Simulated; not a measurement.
In doubt: one-shot GW on d or f shells is unsure, so the values of those runs are not to be relied on.

Related calculations, starting from LuVO4 (I4_1/a).

The structure is tetragonal, space group I4_1/a (No. 88). The conventional cell has a = 4.938 Å, b = 4.938 Å, c = 10.878 Å, α = 90.00°, β = 90.00°, γ = 90.00°. Nearest to Lu lie 8 O at 2.28 to 2.32 Å. Nearest to V lie 4 O at 1.72 Å. Nearest to O lie 1 V at 1.72 Å and 2 Lu at 2.28 to 2.32 Å. Farther neighbours and most contacts between anions are not listed.

```cif
data_structure
_symmetry_space_group_name_H-M 'P 1'
_symmetry_Int_Tables_number 1
_cell_length_a 6.4637
_cell_length_b 6.4637
_cell_length_c 6.4637
_cell_angle_alpha 135.083
_cell_angle_beta 135.083
_cell_angle_gamma 65.402
_cell_volume 132.65
loop_
_atom_site_label
_atom_site_type_symbol
_atom_site_fract_x
_atom_site_fract_y
_atom_site_fract_z
_atom_site_occupancy
Lu1 Lu 0.50000 0.50000 0.00000 1
Lu2 Lu 0.25000 0.75000 0.50000 1
V3 V 0.00000 0.00000 0.00000 1
V4 V 0.75000 0.25000 0.50000 1
O5 O 0.92932 0.82625 0.59180 1
O6 O 0.57625 0.48445 0.39693 1
O7 O 0.08751 0.17932 0.60307 1
O8 O 0.23445 0.33751 0.40820 1
O9 O 0.51555 0.91249 0.09180 1
O10 O 0.66249 0.07068 0.89693 1
O11 O 0.17375 0.76555 0.10307 1
O12 O 0.82068 0.42375 0.90820 1
```

The cell is the Materials Project's (PBE, PBE+U or r2SCAN) relaxed one; the ions were relaxed with r2SCAN. Spin-orbit coupling is left out unless a run names it.

G0W0 on r2SCAN, 4×4×4 mesh, hard PAW files, bands and screening cutoff raised together. Program: an electronic-structure code.

```tsv
run	1000 / bands	G0W0 gap (eV)
2293 bands, 380 eV	0.4361	4.484
1398 bands, 270 eV	0.7153	4.491
409 bands, 110 eV	2.445	4.529
```

Q: Fit the values against 1000 / bands by a straight line and predict the withheld run, 850 bands, 190 eV (1000 / bands = 1.176). How good is the prediction?

Least squares: the means are x = 1.199 and y = 4.501 eV; Σ(x − x̄)(y − ȳ) = 0.05269 and Σ(x − x̄)² = 2.368, so the slope is 0.02225.

G0W0: 4.475 +0.0222 x eV, with an r.m.s. residual of 0.000 eV. It predicts 4.501 eV; the run gave 4.492 eV, a miss of −0.009 eV, 20 % of the range of the series.

The intercept estimates the gap at the basis limit on this mesh; the two highest rungs alone give 4.473 eV.

Limits: not at the basis limit; no spin polarisation; d states lean on the start; no spin-orbit coupling.

[Paths, hosts, dates, memory and timing lines, banners, echoed tables and standing remarks are left out of the program output.]

Measured cost of this study's runs, whether or not they are used above (G0W0, r2SCAN, LuVO4, 12 atoms, k-mesh 4×4×4, cutoff 1050 eV, contour deformation), all on 1 × NVIDIA H100 80GB HBM3 (shared by up to 3 runs) with 4 threads of AMD EPYC 7R13 (Zen 3), shared host:

| empty bands | screening cutoff | wall time |
| --- | --- | --- |
| 347 | 110 eV | 1.8 min |
| 788 | 190 eV | 2.9 min |
| 1336 | 270 eV | 4.9 min |
| 2231 | 380 eV | 9.5 min |

[Logs are printed without paths, hosts, clocks, repeated set-up lines and the standing remarks that a program may print on its own settings, such as how far it seeks lower states.]

[Runs of the session that timed out or met a known fault of the program may be left out.]

[Cells called generated may have been cut or substituted from an entry of the Crystallography Open Database or the Materials Project.]

[Hosts, paths, dates, database ids (printed as entryN), source tags and the programs' standing remarks are cut or masked in the printed files.]
